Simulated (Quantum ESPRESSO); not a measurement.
# MnAs: parallel and opposed starts

Aim: find out which collinear order of MnAs costs least.

Method: PBE; plane waves with GBRV 1.5 PBE potentials, no spin-orbit coupling, in Quantum ESPRESSO 7.5.

This is a report of a sequence of runs, with most program output left out.

The database entry behind the starting cell differs from later determinations by our own check (0.1 to 0.3 % short, probably kX units), so it need not match the best structure at ambient conditions.

## Step 1: Starting point

It takes space group P6_3/mmc (No. 194, hexagonal). The conventional cell has a = 3.710 Å, b = 3.710 Å, c = 5.691 Å, α = 90.00°, β = 90.00°, γ = 120.00°. Nearest to Mn lie 6 As at 2.57 Å and 2 Mn at 2.85 Å. Nearest to As lie 6 Mn at 2.57 Å. Farther neighbours are not listed.

The cell comes from the Crystallography Open Database.

## Step 2: Start 1: ferro ++

The signs are those of the starting moments on the seeded atoms, the atoms that are given a moment.

Contents of pw.in:

```
&CONTROL
  calculation = 'scf'
  prefix = 'pwscf'
  outdir = './tmp'
  pseudo_dir = './pseudo'
  disk_io = 'nowf'
/
&SYSTEM
  ibrav = 0
  celldm(1) = 8
  nat = 4
  ntyp = 2
  ecutwfc = 40
  ecutrho = 280
  nbnd = 32
  occupations = 'smearing'
  smearing = 'fd'
  degauss = 0.00367493
  nspin = 2
  starting_magnetization(1) = 0.2333
  starting_magnetization(2) = 0
/
&ELECTRONS
  conv_thr = 8d-09
  electron_maxstep = 150
  mixing_beta = 0.3
/
ATOMIC_SPECIES
Mn     54.9380 mn_pbe_v1.5.uspp.F.UPF
As     74.9216 as_pbe_v1.uspp.F.UPF
CELL_PARAMETERS alat
   0.8763604902952    0.0000000000000    0.0000000000000
  -0.4381802451476    0.7589504474591    0.0000000000000
   0.0000000000000    0.0000000000000    1.3443039219057
ATOMIC_POSITIONS crystal
Mn      0.0000000000    0.0000000000    0.0000000000
Mn      0.0000000000    0.0000000000    0.5000000000
As      0.3333333333    0.6666666667    0.2500000000
As      0.6666666667    0.3333333333    0.7500000000
K_POINTS automatic
8 8 8 0 0 0
```

Launch:

```bash
> OMP_NUM_THREADS=1 mpirun -n 2 pw.x -nk 2 -in pw.in > pw.out
```

Run time: 2.2 min. Hardware: 2 MPI ranks of Arm Neoverse N1, shared host; peak memory 0.34 GiB; 4.4 min of CPU time.

Spin moment in the atom's sphere by atom:

| atom | spin moment in the atom's sphere (μB) |
| --- | --- |
| Mn1 | 3.17 |
| Mn2 | 3.17 |
| As3 | -0.13 |
| As4 | -0.13 |

This step gave:

- smearing term TS: 0.02298 eV
- magnetization: 6.278 μB
- absolute magnetization: 7.073 μB
- final state: ferromagnetic

## Step 3: Run 2, typed as antiferro +−

pw.in, as its differences from that of step 2:

```diff
@@ -11,6 +11,6 @@
   nat = 4
-  ntyp = 2
+  ntyp = 3
   ecutwfc = 40
   ecutrho = 280
-  nbnd = 32
+  nbnd = 28
   occupations = 'smearing'
@@ -20,3 +20,4 @@
   starting_magnetization(1) = 0.2333
-  starting_magnetization(2) = 0
+  starting_magnetization(2) = -0.2333
+  starting_magnetization(3) = 0
 /
@@ -28,3 +29,4 @@
 ATOMIC_SPECIES
-Mn     54.9380 mn_pbe_v1.5.uspp.F.UPF
+Mn1    54.9380 mn_pbe_v1.5.uspp.F.UPF
+Mn2    54.9380 mn_pbe_v1.5.uspp.F.UPF
 As     74.9216 as_pbe_v1.uspp.F.UPF
@@ -35,4 +37,4 @@
 ATOMIC_POSITIONS crystal
-Mn      0.0000000000    0.0000000000    0.0000000000
-Mn      0.0000000000    0.0000000000    0.5000000000
+Mn1     0.0000000000    0.0000000000    0.0000000000
+Mn2     0.0000000000    0.0000000000    0.5000000000
 As      0.3333333333    0.6666666667    0.2500000000
```

Elapsed: 2.4 min, on 2 MPI ranks; peak memory 0.36 GiB.

Spin moment in the atom's sphere by atom:

| atom | spin moment in the atom's sphere (μB) |
| --- | --- |
| Mn1 | 3.03 |
| Mn2 | -3.03 |
| As3 | 0.00 |
| As4 | 0.00 |

Numbers from this step:

```
smearing term TS       : 0.03075 eV
magnetization          : 0 μB
absolute magnetization : 6.631 μB
final state            : antiferromagnetic
```

## Step 4: Run 3 (antiferro q=(0,0,1/2) +−+−)

This order needs a doubled cell of 8 atoms. The wavevector q is in fractions of the reciprocal vectors of the crystal's primitive cell, as the cells of these inputs are built from it; moments change sign between cells as cos(2π q·R).

pw.in, as its differences from that of step 3:

```diff
@@ -10,3 +10,3 @@
   celldm(1) = 8
-  nat = 4
+  nat = 8
   ntyp = 3
@@ -14,3 +14,3 @@
   ecutrho = 280
-  nbnd = 28
+  nbnd = 52
   occupations = 'smearing'
@@ -24,3 +24,3 @@
 &ELECTRONS
-  conv_thr = 8d-09
+  conv_thr = 1.6d-08
   electron_maxstep = 150
@@ -35,3 +35,3 @@
   -0.4381802451476    0.7589504474591    0.0000000000000
-   0.0000000000000    0.0000000000000    1.3443039219057
+   0.0000000000000    0.0000000000000    2.6886078438113
 ATOMIC_POSITIONS crystal
@@ -39,5 +39,9 @@
 Mn2     0.0000000000    0.0000000000    0.5000000000
-As      0.3333333333    0.6666666667    0.2500000000
-As      0.6666666667    0.3333333333    0.7500000000
+Mn1     0.0000000000    0.0000000000    0.2500000000
+Mn2     0.0000000000    0.0000000000    0.7500000000
+As      0.3333333333    0.6666666667    0.1250000000
+As      0.3333333333    0.6666666667    0.6250000000
+As      0.6666666667    0.3333333333    0.3750000000
+As      0.6666666667    0.3333333333    0.8750000000
 K_POINTS automatic
-8 8 8 0 0 0
+8 8 4 0 0 0
```

Wall time 6.9 min (2 MPI ranks); peak memory 0.62 GiB.

Spin moment in the atom's sphere by atom:

| atom | spin moment in the atom's sphere (μB) |
| --- | --- |
| Mn1 | 3.10 |
| Mn2 | -3.10 |
| Mn3 | 3.10 |
| Mn4 | -3.10 |
| As5 | -0.12 |
| As6 | 0.12 |
| As7 | 0.00 |
| As8 | 0.00 |

Read from the output:

* smearing term TS: 0.03662 eV
* magnetization: 0 μB
* absolute magnetization: 13.71 μB
* final state: antiferromagnetic

## Step 5: Run 4, typed as antiferro q=(0,1/2,0) +−+−

The cell is doubled to 8 atoms to hold this order.

Contents of pw.in:

```
&CONTROL
  calculation = 'scf'
  prefix = 'pwscf'
  outdir = './tmp'
  pseudo_dir = './pseudo'
  disk_io = 'nowf'
/
&SYSTEM
  ibrav = 0
  celldm(1) = 8
  nat = 8
  ntyp = 3
  ecutwfc = 40
  ecutrho = 280
  nbnd = 52
  occupations = 'smearing'
  smearing = 'fd'
  degauss = 0.00367493
  nspin = 2
  starting_magnetization(1) = 0.2333
  starting_magnetization(2) = -0.2333
  starting_magnetization(3) = 0
/
&ELECTRONS
  conv_thr = 1.6d-08
  electron_maxstep = 150
  mixing_beta = 0.3
/
ATOMIC_SPECIES
Mn1    54.9380 mn_pbe_v1.5.uspp.F.UPF
Mn2    54.9380 mn_pbe_v1.5.uspp.F.UPF
As     74.9216 as_pbe_v1.uspp.F.UPF
CELL_PARAMETERS alat
   0.8763604902952    0.0000000000000    0.0000000000000
  -0.8763604902952    1.5179008949182    0.0000000000000
   0.0000000000000    0.0000000000000    1.3443039219057
ATOMIC_POSITIONS crystal
Mn1     0.0000000000    0.0000000000    0.0000000000
Mn2     0.0000000000    0.5000000000    0.0000000000
Mn1     0.0000000000    0.0000000000    0.5000000000
Mn2     0.0000000000    0.5000000000    0.5000000000
As      0.3333333333    0.3333333334    0.2500000000
As      0.3333333333    0.8333333333    0.2500000000
As      0.6666666667    0.1666666666    0.7500000000
As      0.6666666667    0.6666666666    0.7500000000
K_POINTS automatic
8 4 8 0 0 0
```

Wall time 12 min (2 MPI ranks); peak memory 0.83 GiB; 22 min of CPU time.

This step gave:

```yaml
smearing_term_ts: 0.04503 eV
magnetization: 0 μB
absolute_magnetization: 13.26 μB
final_state: antiferromagnetic
largest_moment: 3.020 μB
```

## Step 6: Run 5 (no spin polarisation)

Contents of pw.in:

```
&CONTROL
  calculation = 'scf'
  prefix = 'pwscf'
  outdir = './tmp'
  pseudo_dir = './pseudo'
  disk_io = 'nowf'
/
&SYSTEM
  ibrav = 0
  celldm(1) = 8
  nat = 4
  ntyp = 2
  ecutwfc = 40
  ecutrho = 280
  nbnd = 28
  occupations = 'smearing'
  smearing = 'fd'
  degauss = 0.00367493
/
&ELECTRONS
  conv_thr = 8d-09
  electron_maxstep = 150
  mixing_beta = 0.3
/
ATOMIC_SPECIES
Mn     54.9380 mn_pbe_v1.5.uspp.F.UPF
As     74.9216 as_pbe_v1.uspp.F.UPF
CELL_PARAMETERS alat
   0.8763604902952    0.0000000000000    0.0000000000000
  -0.4381802451476    0.7589504474591    0.0000000000000
   0.0000000000000    0.0000000000000    1.3443039219057
ATOMIC_POSITIONS crystal
Mn      0.0000000000    0.0000000000    0.0000000000
Mn      0.0000000000    0.0000000000    0.5000000000
As      0.3333333333    0.6666666667    0.2500000000
As      0.6666666667    0.3333333333    0.7500000000
K_POINTS automatic
8 8 8 0 0 0
```

It took 61 s on 2 MPI ranks; peak memory 0.27 GiB.

Read from the output:

```
smearing term TS : 0.09086 eV
final state      : non-magnetic (no spin polarisation)
```

## Step 7: What a mistake does

As a test, an input with a fault in it is run.

Contents of pw.in:

```
&CONTROL
  calculation = 'scf'
  prefix = 'pwscf'
  outdir = './tmp'
  pseudo_dir = './pseudo'
  disk_io = 'nowf'
/
&SYSTEM
  ibrav = 0
  nat = 4
  ntyp = 2
  ecutwfc = 40
  ecutrho = 280
  nbnd = 32
  occupations = 'smearing'
  smearing = 'fd'
  degaus = 0.00367493
  nspin = 2
  starting_magnetization(1) = 0.2333
  starting_magnetization(2) = 0
/
&ELECTRONS
  conv_thr = 8d-09
  electron_maxstep = 50
  mixing_beta = 0.3
/
ATOMIC_SPECIES
Mn     54.9380 mn_pbe_v1.5.uspp.F.UPF
As     74.9216 as_pbe_v1.uspp.F.UPF
CELL_PARAMETERS angstrom
   3.7100000000    0.0000000000    0.0000000000
  -1.8550000000    3.2129542480    0.0000000000
   0.0000000000    0.0000000000    5.6910000000
ATOMIC_POSITIONS crystal
Mn      0.0000000000    0.0000000000    0.0000000000
Mn      0.0000000000    0.0000000000    0.5000000000
As      0.3333333333    0.6666666667    0.2500000000
As      0.6666666667    0.3333333333    0.7500000000
K_POINTS automatic
8 8 8 0 0 0
```

Wall time 0.78 s (2 MPI ranks); peak memory 0.05 GiB.

The input was rejected at the start.

The program's message: “read_namelists (1): bad line in namelist &system: " degaus = 0.00367493" (error could be in the previous line)”

A key was misspelt on purpose.

## Step 8: Ranking

An order is kept where moments of 0.15 μB or more survive with the typed signs; meshes match where a doubled cell samples the same k points as the first cell.

Orders:

| start | final state | typed order kept | energy over the lowest (meV a seeded atom) | largest site moment (μB) | net moment (μB a cell of the first run) | mesh matched | CPU time (s) |
| --- | --- | --- | --- | --- | --- | --- | --- |
| ferro ++ | ferromagnetic | yes | 0 | 3.167 | 6.278 | yes | 261.7 |
| antiferro +- | antiferromagnetic | yes | 73.38 | 3.03 | 0 | yes | 293.2 |
| antiferro q=(0,0,1/2) +-+- | antiferromagnetic | yes | 15.44 | 3.096 | 0 | yes | 808 |
| antiferro q=(0,1/2,0) +-+- | antiferromagnetic | yes | 70.85 | 3.02 | 0 | yes | 1333 |
| no spin polarisation | non-magnetic | - | 819 | 0 | 0 | yes | 121.9 |

## Step 9: The lowest state again, with its states saved

Contents of pw.in:

```
&CONTROL
  calculation = 'scf'
  prefix = 'pwscf'
  outdir = './tmp'
  pseudo_dir = './pseudo'
  disk_io = 'low'
/
&SYSTEM
  ibrav = 0
  celldm(1) = 8
  nat = 4
  ntyp = 2
  ecutwfc = 40
  ecutrho = 280
  nbnd = 36
  occupations = 'smearing'
  smearing = 'fd'
  degauss = 0.00367493
  nspin = 2
  starting_magnetization(1) = 0.2333
  starting_magnetization(2) = 0
/
&ELECTRONS
  conv_thr = 8d-09
  electron_maxstep = 150
  mixing_beta = 0.3
/
ATOMIC_SPECIES
Mn     54.9380 mn_pbe_v1.5.uspp.F.UPF
As     74.9216 as_pbe_v1.uspp.F.UPF
CELL_PARAMETERS alat
   0.8763604902952    0.0000000000000    0.0000000000000
  -0.4381802451476    0.7589504474591    0.0000000000000
   0.0000000000000    0.0000000000000    1.3443039219057
ATOMIC_POSITIONS crystal
Mn      0.0000000000    0.0000000000    0.0000000000
Mn      0.0000000000    0.0000000000    0.5000000000
As      0.3333333333    0.6666666667    0.2500000000
As      0.6666666667    0.3333333333    0.7500000000
K_POINTS automatic
8 8 8 0 0 0
```

Elapsed: 2.2 min, on 2 MPI ranks; peak memory 0.35 GiB.

Read from the output:

```yaml
smearing_term_ts: 0.02298 eV
magnetization: 6.278 μB
absolute_magnetization: 7.073 μB
final_state: ferromagnetic
largest_moment: 3.167 μB
```

## Step 10: Löwdin moments

projwfc.x projects the saved states on orthogonalised atomic orbitals of the pseudopotential files.

It took 3.8 s on 2 MPI ranks; peak memory 0.12 GiB; 8.7 s of CPU time.

| atom | moment in the sphere (μB) | Löwdin moment (μB) | Löwdin charge (e) |
| --- | --- | --- | --- |
| Mn1 | 3.167 | 3.420 | 15.449 |
| Mn2 | 3.167 | 3.420 | 15.449 |
| As3 | -0.131 | -0.271 | 4.494 |
| As4 | -0.131 | -0.271 | 4.494 |

## Step 11: Outcome

```json
{
 "lowest state found": "ferromagnetic (from ferro ++)",
 "largest site moment": "3.17 μB",
 "next state with moments": "antiferromagnetic, 15.4 meV a seeded atom higher",
 "state without moments": "819 meV a seeded atom higher"
}
```

What this shows: Forming the moments gains more than four times the spread of the orders, as local moments do. The largest moment reads 3.17 μB in the sphere and 3.42 μB by Löwdin projection; a site moment hangs on how space is shared out. Only these 5 starts were compared; other wavevectors, canted and longer-period orders were not.

[Logs and program files are shortened in this print: banners, set-up blocks, solver, clock and traceback lines can be left out without a mark of their own.]

[Logs are printed without paths, hosts, clocks, repeated set-up lines and the standing remarks that a program may print on its own settings, such as how far it seeks lower states.]

[Hosts, paths, dates, database ids (printed as entryN), source tags and the programs' standing remarks are cut or masked in the printed files.]

[Where a cell is said to come from a database of computed structures, the database is the Materials Project.]
